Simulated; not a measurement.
System: ZnF2 (model structure).

The cell holds 3 atoms: 1 Zn and 2 F. Cell: a = 3.406 Å, b = 3.406 Å, c = 16.840 Å, α = 90.0°, β = 90.0°, γ = 90.0°. All Cl replaced by F in a single layer of ZnCl2. Vacuum lies along c.

```xyz
3
Lattice="3.4059 0.0000 0.0000 0.0000 3.4059 0.0000 0.0000 0.0000 16.8400" Properties=species:S:1:pos:R:3
Zn    0.0000    0.0000    8.4200
F     1.7029    0.0000    9.3376
F     0.0000    1.7029    7.5024
```

Method: DFT, PBE, plane waves, norm-conserving files, scalar-relativistic, independent-particle optical response without local fields. Run with response mesh 18×18×1, line width 0.1 eV, cutoff 1320 eV, fixed occupations, geometry relaxed. Values taken over the cell's volume include its vacuum. Excitons and phonon-assisted transitions are missing, and so are local fields; PBE gaps are as a rule too small, which pulls the onset down and the polarisability up.

What does the calculation give for the absorbance of the free sheet against photon energy?

Light drives vertical transitions, so the absorption sets in only above the least direct gap, 4.62 eV, apart from the broadening. Distinct peaks of the absorbance of the free sheet, E ∥ x or y stand at 7.95, 11.10 and 11.75 eV; the one at 11.1 eV is strongest. It passes 3 % of its top at 4.6 eV.

The absorbance of the free sheet, E ∥ x or y has structure finer than the step of the table below, so its rows give means over 0.5 eV, whole bins alone (the curve runs from 0 to 15 eV). Peaks (eV: height): 7.95: 1.87, 11.10: 4.79, 11.75: 4.25.

Absorbance of the free sheet, E ∥ x or y against photon energy; means over each step:

```tsv
photon energy (eV)	absorbance of the free sheet, E ∥ x or y (%)
4.0	0
4.5	0.240
5.0	1.26
5.5	1.10
6.0	0.975
6.5	0.924
7.0	0.931
7.5	1.09
8.0	1.62
8.5	1.22
9.0	2.38
9.5	3.03
10.0	2.90
10.5	3.01
11.0	4.05
11.5	3.75
12.0	3.38
12.5	2.95
13.0	2.96
13.5	3.12
14.0	3.36
14.5	3.85
```

Measured cost: 1.9 min on 4 threads of AMD EPYC 7B13 (Zen 3), shared host (SCF and optical response, PBE, ZnF2, 3 atoms, k-mesh 7×7×1, cutoff 1320 eV, dense mesh 18×18×1).

[Logs are printed without paths, hosts, clocks, repeated set-up lines and the standing remarks that a program may print on its own settings, such as how far it seeks lower states.]

[Hosts, paths, dates, database ids (printed as entryN), source tags and the programs' standing remarks are cut or masked in the printed files.]
